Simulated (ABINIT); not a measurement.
# Bi2Se3 (Paraguanajuatite): G0W0 with ABINIT, start to end

Aim: the G0W0 gap of Bi2Se3 (Paraguanajuatite) on PBE, step by step.

Calculated with ABINIT 10.8.3; PBE and many-body steps on it, plane waves.

**Experimental background.**

- Gap 215 ± 10 meV: direct gap at Gamma, corrected for Burstein-Moss shift; infrared ellipsometry, critical point fit; 10 K; film on BaF2(111) (“Interband absorption edge in topological insulators Bi2(Te1-xSex)3”, 2017, arxiv:1711.08177).

- Gap 220 ± 5 meV: direct gap from earlier experiment; luminescence, transmission and magneto-transport; 10 K; bulk crystal (quoted in “Interband absorption edge in topological insulators Bi2(Te1-xSex)3”, 2017, arxiv:1711.08177).

- Gap 0.35 eV: direct optical gap from Tauc plot; FTIR absorption; film on Al2O3 (001) (“Structural, Optical, Electrical, and Thermoelectric Properties of Bi2Se3 Films Deposited at a High Se/Bi Flow Rate”, 2023, pmc:10609111).

- Gap 0.47 eV: direct optical gap from (ahv)^2 versus hv plot; optical absorption; film (n-type MBE film on sapphire, about 1e17 cm-3 electrons) on Al2O3 (001) (“Epitaxial Growth of Bi2Se3 Infrared Transparent Conductive Film and Heterojunction Diode by Molecular Beam Epitaxy”, 2022, pmc:8822219).

## 1. Starting point

Symmetry: R-3m, No. 166, trigonal system. The conventional cell has a = 4.143 Å, b = 4.143 Å, c = 28.636 Å, α = 90.00°, β = 90.00°, γ = 120.00°. Bi has 6 Se at 2.85 to 3.07 Å nearest. Nearest to Se lie 6 Bi at 3.07 Å. Nearest to Se lie 3 Bi at 2.85 Å. Farther neighbours and most contacts between anions are not listed.

As a file:

```cif
data_structure
_symmetry_space_group_name_H-M 'P 1'
_symmetry_Int_Tables_number 1
_cell_length_a 9.8405
_cell_length_b 9.8405
_cell_length_c 9.8405
_cell_angle_alpha 24.304
_cell_angle_beta 24.304
_cell_angle_gamma 24.304
_cell_volume 141.89
loop_
_atom_site_label
_atom_site_type_symbol
_atom_site_fract_x
_atom_site_fract_y
_atom_site_fract_z
_atom_site_occupancy
Bi1 Bi 0.40080 0.40080 0.40080 1
Bi2 Bi 0.59920 0.59920 0.59920 1
Se3 Se 0.00000 0.00000 0.00000 1
Se4 Se 0.21170 0.21170 0.21170 1
Se5 Se 0.78830 0.78830 0.78830 1
```

The cell and positions come from the Crystallography Open Database and are kept as given unless a step says otherwise. Spin-orbit coupling is left out unless a step names it.

## 2. Ground state

This step: ABINIT 10.8.3; DFT, PBE, plane waves, norm-conserving pseudopotentials.

The ground-state density comes first.

run.abi reads:

```
acell 3*1.0 Angstrom
rprim 
  2.071500000006 1.195981082602 9.545333333304
  -2.071500000006 1.195981082602 9.545333333304
  0.000000000000 -2.391962165288 9.545333333293
ntypat 2
znucl 83 34
natom 5
typat 1 1 2 2 2
xred 
  0.400800000000 0.400800000000 0.400800000000
  0.599200000000 0.599200000000 0.599200000000
  0.000000000000 0.000000000000 0.000000000000
  0.211700000000 0.211700000000 0.211700000000
  0.788300000000 0.788300000000 0.788300000000
pp_dirpath "pseudos"
pseudos "Bi.upf, Se.upf"
ecut 48
ngkpt 4 4 4
nshiftk 1
shiftk 0 0 0
kptopt 1
chksymbreak 0
nband 65
occopt 1
tolvrs 1e-08
nstep 60
prtwf 0
optforces 0
optstress 0
indata_prefix "in"
outdata_prefix "out"
tmpdata_prefix "tmp"
```

Run with:

```
$ OMP_NUM_THREADS=1 mpirun -n 8 abinit run.abi > log
```

Numbers of over 12 decimals in the logs are rounded to 6 here.

The log of the run:

```text
.Version 10.8.3 of ABINIT. v10.8.2 released Aug 2026.

 Symmetries : space group R-3 m (#166); Bravais hR (rhombohedral)
================================================================================
 Values of the parameters that define the memory need of the present run
     intxc =       0    ionmov =       0      iscf =       7    lmnmax =       7
     lnmax =       7     mgfft =     120  mpssoang =       4    mqgrid =    3001
     natom =       5  nloc_mem =       1    nspden =       1   nspinor =       1
    nsppol =       1      nsym =      12    n1xccc =    2501    ntypat =       2
    occopt =       1   xclevel =       2
-    mband =          65        mffmem =           1         mkmem =           2
       mpw =       15225          nfft =     1728000          nkpt =          13
================================================================================
  Rough estimation (10% accuracy) of disk space for files :
================================================================================

--------------------------------------------------------------------------------
------------- Echo of variables that govern the present computation ------------
--------------------------------------------------------------------------------
 -outvars: echo values of preprocessed input variables --------
            acell      1.8897261259E+00  1.8897261259E+00  1.8897261259E+00 Bohr

      chksymbreak           0
             ecut      4.80000000E+01 Hartree
-          fftalg         312

              ixc     -101130
              kpt      0.00000000E+00  0.00000000E+00  0.00000000E+00
                       2.50000000E-01  0.00000000E+00  0.00000000E+00
                       5.00000000E-01  0.00000000E+00  0.00000000E+00
                       2.50000000E-01  2.50000000E-01  0.00000000E+00
                       5.00000000E-01  2.50000000E-01  0.00000000E+00
                      -2.50000000E-01  2.50000000E-01  0.00000000E+00
                       5.00000000E-01  5.00000000E-01  0.00000000E+00
                       2.50000000E-01  2.50000000E-01  2.50000000E-01
                       5.00000000E-01  2.50000000E-01  2.50000000E-01
                      -2.50000000E-01  2.50000000E-01  2.50000000E-01
                       5.00000000E-01  5.00000000E-01  2.50000000E-01
[...]
kptrlatt        4    0    0      0    4    0      0    0    4
          kptrlen      3.13165414E+01
P           mkmem           2
            natom           5
            nband          65
            ngfft         120     120     120
             nkpt          13
            nstep          60
             nsym          12
           ntypat           2
              occ      2.000000  2.000000  2.000000  2.000000  2.000000  2.000000
                       2.000000  2.000000  2.000000  2.000000  2.000000  2.000000
                       2.000000  2.000000  2.000000  2.000000  2.000000  2.000000
                       2.000000  2.000000  2.000000  2.000000  2.000000  2.000000
                       2.000000  2.000000  2.000000  2.000000  2.000000  2.000000
                       2.000000  2.000000  2.000000  2.000000  2.000000  2.000000
                       2.000000  2.000000  2.000000  2.000000  2.000000  2.000000
                       2.000000  2.000000  2.000000  2.000000  2.000000  2.000000
                       2.000000  2.000000  2.000000  2.000000  2.000000  2.000000
                       2.000000  2.000000  2.000000  2.000000  2.000000  0.000000
                       0.000000  0.000000  0.000000  0.000000  0.000000
        optforces           0
        optstress           0
            prtwf           0
            rprim      2.0715000000E+00  1.1959810826E+00  9.5453333333E+00
[...]
spgroup         166

           tolvrs      1.00000000E-08

             xred      4.0080000000E-01  4.0080000000E-01  4.0080000000E-01
[...]
znucl       83.00000   34.00000

================================================================================

 chkinp: Checking input parameters for consistency.

================================================================================
== DATASET  1 ==================================================================
-   mpi_nproc: 8, omp_nthreads: 1 (-1 if OMP is not activated)
-    --> not optimal distribution: autoparal keyword recommended in input file <--

--- !DatasetInfo
iteration_state: {dtset: 1, }
dimensions: {natom: 5, nkpt: 13, mband: 65, nsppol: 1, nspinor: 1, nspden: 1, mpw: 15225, }
cutoff_energies: {ecut:  48.0, pawecutdg:  -1.0, }
electrons: {nelect:   1.18000000E+02, charge:   0.00000000E+00, occopt:   1.00000000E+00, tsmear:   1.00000000E-02, }

 Real(R)+Recip(G) space primitive vectors, cartesian coordinates (Bohr,Bohr^-1):
 R(1)=  3.9145677  2.2600767 18.0380658  G(1)=  0.1277280  0.0737438  0.0184794
 R(2)= -3.9145677  2.2600767 18.0380658  G(2)= -0.1277280  0.0737438  0.0184794
 R(3)=  0.0000000 -4.5201534 18.0380658  G(3)=  0.0000000 -0.1474876  0.0184794
 Unit cell volume ucvol=  9.5752076E+02 bohr^3
 Angles (23,13,12)=  2.43042731E+01  2.43042731E+01  2.43042731E+01 degrees

 getcut: wavevector=  0.0000  0.0000  0.0000  ngfft= 120 120 120
         ecut(hartree)=     48.000   => boxcut(ratio)=   2.06933

[...]
pspatm : epsatm=   28.38740372
         --- l  ekb(1:nproj) -->
[...]
3   14.958317
 pspatm: atomic psp has been read  and splines computed

- Se Generated using ONCVPSP code by D. R. Hamann
- 34.00000  24.00000  171031                  znucl, zion, pspdat
12 -101130 2 -1 1214                          pspcod,pspxc,lmax,lloc,mmax
     nproj     2     2     2     0
  pspatm : epsatm=   25.39064422
         --- l  ekb(1:nproj) -->
[...]
pspatm: atomic psp has been read  and splines computed

   1.56877153E+04                                ecore*ucvol(ha*bohr**3)
--------------------------------------------------------------------------------

_setup2: Arith. and geom. avg. npw (full set) are   15206.766   15206.753

================================================================================

--- !BeginCycle
iteration_state: {dtset: 1, }
solver: {iscf: 7, nstep: 60, nline: 4, wfoptalg: 0, }
tolerances: {tolvrs: 1.00E-08, }

     iter   Etot(hartree)      deltaE(h)  residm     vres2
 ETOT  1  -1471.1723400907    -1.471E+03 1.250E+00 4.875E+03
 ETOT  2  -1479.2024114781    -8.030E+00 5.668E-02 2.122E+04
 ETOT  3  -1479.3529633534    -1.506E-01 1.482E-03 4.566E+03
 ETOT  4  -1479.3821364758    -2.917E-02 9.353E-03 1.563E+03
 ETOT  5  -1479.3963006640    -1.416E-02 5.374E-04 5.912E+01
 ETOT  6  -1479.3968203382    -5.197E-04 7.253E-04 7.157E+00
 ETOT  7  -1479.3968991365    -7.880E-05 1.685E-04 4.370E-01
 ETOT  8  -1479.3969004013    -1.265E-06 7.283E-05 9.528E-02
 ETOT  9  -1479.3969008371    -4.358E-07 2.377E-05 1.142E-03
 ETOT 10  -1479.3969008452    -8.118E-09 2.328E-05 7.432E-05
 ETOT 11  -1479.3969008457    -5.439E-10 6.299E-06 7.437E-07
 ETOT 12  -1479.3969008456     9.754E-11 7.411E-06 1.641E-07
 ETOT 13  -1479.3969008452     4.466E-10 1.870E-06 4.563E-08
 ETOT 14  -1479.3969008455    -3.074E-10 2.441E-06 1.699E-08
 ETOT 15  -1479.3969008457    -1.617E-10 6.010E-07 1.493E-10

 At SCF step   15       vres2   =  1.49E-10 < tolvrs=  1.00E-08 =>converged.

--- !ResultsGS
iteration_state: {dtset: 1, }
comment   : Summary of ground state results
lattice_vectors:
- [  3.9145677,   2.2600767,  18.0380658, ]
- [ -3.9145677,   2.2600767,  18.0380658, ]
- [  0.0000000,  -4.5201534,  18.0380658, ]
lattice_lengths: [  18.59580,   18.59580,   18.59580, ]
lattice_angles: [ 24.304,  24.304,  24.304, ] # degrees, (23, 13, 12)
lattice_volume:   9.5752076E+02
convergence: {deltae: -1.617E-10, res2:  1.493E-10, residm:  6.010E-07, diffor:  0.000E+00, }
etotal    :  -1.47939690E+03
entropy   :   0.00000000E+00
fermie    :   2.52401104E-01
cartesian_stress_tensor: null
pressure_GPa: null
xred      :
- [  4.0080E-01,   4.0080E-01,   4.0080E-01, Bi]
- [  5.9920E-01,   5.9920E-01,   5.9920E-01, Bi]
- [  0.0000E+00,   0.0000E+00,   0.0000E+00, Se]
- [  2.1170E-01,   2.1170E-01,   2.1170E-01, Se]
- [  7.8830E-01,   7.8830E-01,   7.8830E-01, Se]
cartesian_forces: null
force_length_stats: {min: null, max: null, mean: null, }

 Integrated electronic density in atomic spheres:
 ------------------------------------------------
 Atom  Sphere_radius  Integrated_density
[...]
================================================================================

 ----iterations are completed or convergence reached----

 Mean square residual over all n,k,spin=   72.494E-11; max=  60.099E-08
 reduced coordinates (array xred) for    5 atoms
       0.400800000000      0.400800000000      0.400800000000
       0.599200000000      0.599200000000      0.599200000000
       0.000000000000      0.000000000000      0.000000000000
       0.211700000000      0.211700000000      0.211700000000
       0.788300000000      0.788300000000      0.788300000000
 rms dE/dt=  0.0000E+00; max dE/dt=  0.0000E+00; dE/dt below (all hartree)
    1       0.000000000000      0.000000000000      0.000000000000
    2       0.000000000000      0.000000000000      0.000000000000
    3       0.000000000000      0.000000000000      0.000000000000
    4       0.000000000000      0.000000000000      0.000000000000
    5       0.000000000000      0.000000000000      0.000000000000

 cartesian coordinates (angstrom) at end:
    1     -0.000000    -3.367e-11    11.477309
    2      0.000000    -5.033e-11    17.158691
    3      0.000000     0.000000     0.000000
    4      0.000000    -1.778e-11     6.062241
    5     -0.000000    -6.622e-11    22.573759
 length scales=  1.889726125908  1.889726125908  1.889726125908 bohr
              =  1.000000000000  1.000000000000  1.000000000000 angstroms
 prteigrs : about to open file out_EIG
 Fermi (or HOMO) energy (hartree) =   0.25240   Average Vxc (hartree)=  -0.36901
 Eigenvalues (hartree) for nkpt=  13  k points:
 kpt#   1, nband= 65, wtk=  0.01563, kpt=  0.0000  0.0000  0.0000 (reduced coord)
  -7.38350   -7.38350   -7.37741   -5.39821   -5.39821   -5.15917   -5.15917   -5.15917
  -5.15917   -5.15889   -5.15889   -5.15414   -5.15243   -5.15243   -3.12284   -3.12284
  -3.12284   -3.12284   -3.12271   -3.12271   -1.49027   -1.49027   -1.49027   -1.49027
  -1.49001   -1.49001   -1.48999   -1.48999   -1.48988   -1.48987   -1.48510   -1.48462
  -1.48462   -1.48301   -1.48301   -0.59759   -0.59759   -0.59752   -0.59752   -0.59709
  -0.59699   -0.59671   -0.59671   -0.59662   -0.59662   -0.27811   -0.25143   -0.21926
  -0.09770   -0.06958    0.17206    0.17492    0.18383    0.18383    0.18387    0.18387
   0.20824    0.20824    0.25240    0.26095    0.30396    0.30396    0.33101    0.35258
   0.35258
 prteigrs : prtvol=0 or 1, do not print more k-points.

--- !EnergyTerms
iteration_state     : {dtset: 1, }
comment             : Components of total free energy in Hartree
kinetic             :  5.68389078448492E+02
hartree             :  5.58815829821244E+02
xc                  : -1.58028561274076E+02
Ewald energy        : -6.78434022828757E+02
psp_core            :  1.63836816547173E+01
local_psp           : -1.55355967203330E+03
non_local_psp       : -2.32963234633976E+02
total_energy        : -1.47939690084566E+03
total_energy_eV     : -4.02564404800185E+04
band_energy         : -2.51749789125195E+02

== END DATASET(S) ==============================================================
================================================================================

 -outvars: echo values of variables after computation  --------
           etotal     -1.4793969008E+03
            nband          65
             nkpt          13
          spgroup         166
 [... the other variables as echoed above ...]

 Calculation completed.
```

Wall time 5.6 min (8 MPI ranks of Arm Neoverse V2, shared host); peak memory 4.8 GiB.

This step gave:

```yaml
total_energy: -40256.4405 eV
gap: 0.2327 eV
k_of_the_valence_top: 0, 0, 0
k_of_the_conduction_bottom: 0, 0, 0
least_direct_gap: 0.2327 eV
```

The gap is direct, at Γ.

[end of part 1 of 3]

[Paths, hosts, dates, memory and timing lines, banners, echoed tables and standing remarks are left out of the program output.]

[Logs are printed without paths, hosts, clocks, repeated set-up lines and the standing remarks that a program may print on its own settings, such as how far it seeks lower states.]

[Runs of the session that timed out or met a known fault of the program may be left out.]

[Hosts, paths, dates, database ids (printed as entryN), source tags and the programs' standing remarks are cut or masked in the printed files.]

[G0W0 gaps are taken among the corrected bands and points alone; a level outside them can change the order at an edge.]

[Where the unnamed code stands beside ABINIT at settings called matched, ABINIT's density can come from a denser mesh and the files from another edition; pairs whose starting gaps differed by over 0.03 eV were left out, so agreement reads better than it is.]
